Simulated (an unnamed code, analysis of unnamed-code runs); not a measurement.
# Formation energy and levels of the self-interstitial N_i (6-fold void) in AlN (P6_3mc), part 2 of 2

Aim: at which Fermi levels does N_i (6-fold void) in AlN (P6_3mc) change its charge? The model is a cell of 72 host atoms with 1 N put in.

unnamed code; place-levels on PBE runs: charge-transition levels and formation energies with image-charge correction and potential alignment at the atomic sites; PAW set soft_1.

So far: The structure; The runs of each charge state; place-levels, PBE.

## Step 3: place-levels, PBE (continued)

Levels between the charges placed, in eV above the valence top:

```csv
,gap (eV),(−2/−3)
PBE,4.02,3.26
```

Corrections by state:

```csv
charge,moment (μB),image terms and alignment (eV),band filling (eV),ε used,"over the lowest of its charge, as the program ranks them, band filling apart (eV)"
−2,1.0,0.764,-,"principal values (8.15, 8.15, 9.65)",0.000
−3,0.0,1.880,-,"principal values (8.15, 8.15, 9.65)",0.000
−3,2.0,1.614,-,"principal values (8.15, 8.15, 9.65)",2.286
```

The charged structures listed were also run neutral, and place-levels reads from each pair, by the potential or the spins, how wide the charge is by which they differ; that can be the carrier of either run.

```csv
charge,rms radius (Å),spread where it is widest against the cell (Å),wide from (Å),reading
−2,2.5,1.49,1.41,wide
−3,1.9,1.28,1.41,narrow
```

The neutral runs of these pairs need not share the spin of the lowest neutral state, and very wide values only mean spread over the cell.

From the program's caveats on the states, each cut to its opening words:

- charge −2 (1 μB): it parts from the run at its places by a charge that spreads by about 1.5 Å along one vector (1.4 Å or more is wide), by its potential at epsilon [4.49, 4.49, [...]
- charge −2 (1 μB): its displacements don't fall off away from the defect: farther atoms stand 0.037 Å off the host's places
- charge −3: it parts from the run that its charge is read beside by 3 carriers, of which the mean alone is read, by the spins about the atoms: that is narrow, but one of [...]
- charge −3: its displacements don't fall off away from the defect: farther atoms stand 0.049 Å off the host's places
- charge −3 (2 μB): it parts from the run at its places by a charge that spreads by about 1.5 Å along one vector (1.4 Å or more is wide), by the spins about the atoms, where the [...]
- charge −3 (2 μB): its alignment with the host at atomic sites is doubtful: the mean over the far sites moves by +0.1188 eV from their farther parts to their nearer, more than [...]
- charge −3 (2 μB): the host's ions (past the first shell or, of a walk that freed a part, those that it held) aren't shown at rest: they stand up to 0.181 Å off their sites, 0.52 [...]
- charge −3 (2 μB): its sublattices stand up to 0.0069 Å off the host's, which by the two runs' forces adds about -0.02 eV to its energy against the host's, and moves the band [...]
- charge −3 (2 μB): its displacements don't fall off away from the defect: farther atoms stand 0.041 Å off the host's places
- charge −3 (2 μB): its moments are held at its close (magnetization.spin_locking), by a field of 1.039 eV a Bohr magneton, and its energy and levels are of the state that this [...]

The host's formation energy from the elements is -1.367 eV per atom; it sets how far the chemical potentials can move.

Limit set by the element alone; other compounds of these elements are not counted. Chemical potentials from the elements' reference states: Al 0.00 eV, N -2.73 eV. Formation energies (Al-rich), with the Fermi level at the valence top and at the conduction bottom (gap 4.02 eV):

```csv
charge,at valence top (eV),at conduction bottom (eV),correction included (eV)
−2,14.76,6.71,0.76
−3,18.02,5.96,1.88
```

Fermi level (eV), lowest formation energy (eV) and a bar from the least value:
```
     0.00      14.76 ##############################
     0.37      14.02 ############################
     0.73      13.29 #########################
     1.10      12.56 #######################
     1.46      11.83 ####################
     1.83      11.10 ##################
     2.19      10.37 ###############
     2.56       9.63 #############
     2.93       8.90 ##########
     3.29       8.15 #######
     3.66       7.05 ####
     4.02       5.96
```

Limit set by the element alone; other compounds of these elements are not counted. Chemical potentials from the elements' reference states: N 0.00 eV, Al -2.73 eV. Formation energies (N-rich), with the Fermi level at the valence top and at the conduction bottom (gap 4.02 eV):

```csv
charge,at valence top (eV),at conduction bottom (eV),correction included (eV)
−2,12.02,3.98,0.76
−3,15.29,3.22,1.88
```

```csv
Fermi level (eV),lowest formation energy (eV)
0.00,12.02
0.37,11.29
0.73,10.56
1.10,9.83
1.46,9.10
1.83,8.37
2.19,7.63
2.56,6.90
2.93,6.17
3.29,5.41
3.66,4.32
4.02,3.22
```

## Step 4: Effect of the sampling

The relaxations' own energies give the levels at their sampling, for comparison.

Input file levels.relax_mesh.yaml:

```yaml
host:
  run: host.relax.run
  levels_from: { run: edges.relax.run }
states: [qm3.relax_smeared.run, qm3_M2.relax_smeared.run, qm2_M1.relax_smeared.run]
chemical_potentials:
  "N":
    energy: -384.01636
    dataset: "<sha256 of the dataset>"
```

Command:

```console
dft place-levels levels.relax_mesh.yaml -- --threads 4 --pin off --max-ram 7536MiB
```

The program printed:

```text
(-2/-3) 3.309 eV above the valence edge, 0.712 eV under the conduction edge
formation energy of charge -2: +11.747 eV with the Fermi level at the valence edge
formation energy of charge -3: +15.056 eV with the Fermi level at the valence edge
  edges by pbe of host.levels_from (edges.relax.run), its mesh sampled to repeats of 30.10 Å (the valence edge -0.055 eV and the conduction edge -0.037 eV from those of the host's own run), gap 4.021 eV; the host is sampled to repeats of 9.39 Å
[... the lines on each state left out ...]
```

Run time: 0.15 s. Hardware: 4 threads of Arm Neoverse V1, shared host.

Levels between neighbouring charges, in eV above the valence top:

```csv
,gap (eV),(−2/−3)
the zone centre alone,4.02,3.31
a 2×2×2 shifted mesh,4.02,3.26
```

Going from the zone centre alone to a 2×2×2 shifted mesh moves the levels that carry no band-filling term by up to 0.04 eV and formation energies against the elements by up to 0.27 eV.

## Step 5: What a wrong or other choice does

In this try the input is made faulty on purpose, to show what that does.

A choice is tested by changing it alone.

levels.try0.yaml is levels.point.yaml with these lines changed:

```diff
-static_epsilon: [8.15, 8.15, 9.65]
+static_epsilon: [4.49, 4.49, 4.72]
```

Command:

```console
dft place-levels levels.try0.yaml -- --threads 4 --pin off --max-ram 7536MiB
```

The program printed:

```text
(-2/-3) 4.026 eV above the valence edge, in the conduction band
formation energy of charge -2: +12.630 eV with the Fermi level at the valence edge
formation energy of charge -3: +16.655 eV with the Fermi level at the valence edge
vertical -3 to 0: no energy, since no alignment is typed
vertical -3 to 0: no energy, since no alignment is typed
vertical -2 to 0: no energy, since no alignment is typed
[...]
[... the lines on each state left out ...]
```

Wall time 0.5 s (4 threads of Arm Neoverse V1, shared host).

The change: the electronic dielectric constant for relaxed ions.

Levels in eV above the valence top; the changed ones are not the defect's:

```csv
,gap (eV),(−2/−3)
changed,4.02,4.03
as set up,4.02,3.26
```

The largest shift is 0.76 eV.

## Step 6: Another choice

In this try the input is made faulty on purpose, to show what that does.

Another version of the file is tried.

levels.try1.yaml is levels.point.yaml with these lines changed:

```diff
-  run: host.point.run
+  run: qm3.point.run
```

Command:

```console
dft place-levels levels.try1.yaml -- --threads 4 --pin off --max-ram 7536MiB
```

The program printed:

```text
Error: geometry_from (host.point.run): no state or end of a change is of that run, nor, for geometry_from, the host
```

Elapsed: 0.01 s, on 4 threads of Arm Neoverse V1, shared host.

The change: a defect cell named as host.

No levels were formed: the file was rejected.

## Step 7: What came out

| Item | Value |
| --- | --- |
| gap of the host | 4.02 eV (PBE) |
| level (minus 2/minus 3) | 3.26 eV above the valence top |
| lowest of the charges placed, just above the valence top (0.02 eV) | −2 |
| lowest of the charges placed, just below the conduction bottom (0.02 eV) | −3 |
| lowest formation energy at mid-gap of the charges run, Al-rich | 10.73 eV |
| lowest formation energy at mid-gap of the charges run, N-rich | 8.00 eV |

**Reading.** Of the charges placed (−3 and −2), the lowest changes at 3.26 eV (−2/−3) above the valence top, in a gap of 4.02 eV. (−2/−3) lies nearer to a band edge than the share of the finite-size correction in it (1.12 eV), and that correction holds for a localised charge alone. Charges above −2 and below −3 were not placed, so these runs say nothing of levels that involve them. States placed: −2 at 1 μB; −3 at 0 μB and 2 μB. Other spin states or structures, where not listed, weren't placed. Corrections reach 1.9 eV, so the cell is small for these charges and their levels are rough. Going from the zone centre alone to a 2×2×2 shifted mesh moves the levels that carry no band-filling term by up to 0.04 eV and formation energies against the elements by up to 0.27 eV. The program doubts the alignment of potentials for at least one state, a sign that the cell is small. What this leaves open: PBE makes the gap too small and tends to spread out bound carriers; where a gas molecule sets a chemical potential or the host's formation energy, its binding is uncorrected; force components of up to 0.86 eV/Å remain in a run at the final settings.

[Logs are printed without paths, hosts, clocks, repeated set-up lines and the standing remarks that a program may print on its own settings, such as how far it seeks lower states.]

[Hosts, paths, dates, database ids (printed as entryN), source tags and the programs' standing remarks are cut or masked in the printed files.]

[Where a table of states has a column of steps, it counts the stored structures, which are thinned; the runs took as many ionic steps or more.]

[A defect's name tells the site on which it was built; relaxed atoms can leave that site.]

[For some hosts the program warned that the k-mesh of the response run may be too coarse for force constants and the static dielectric constant; such warnings are not shown here.]
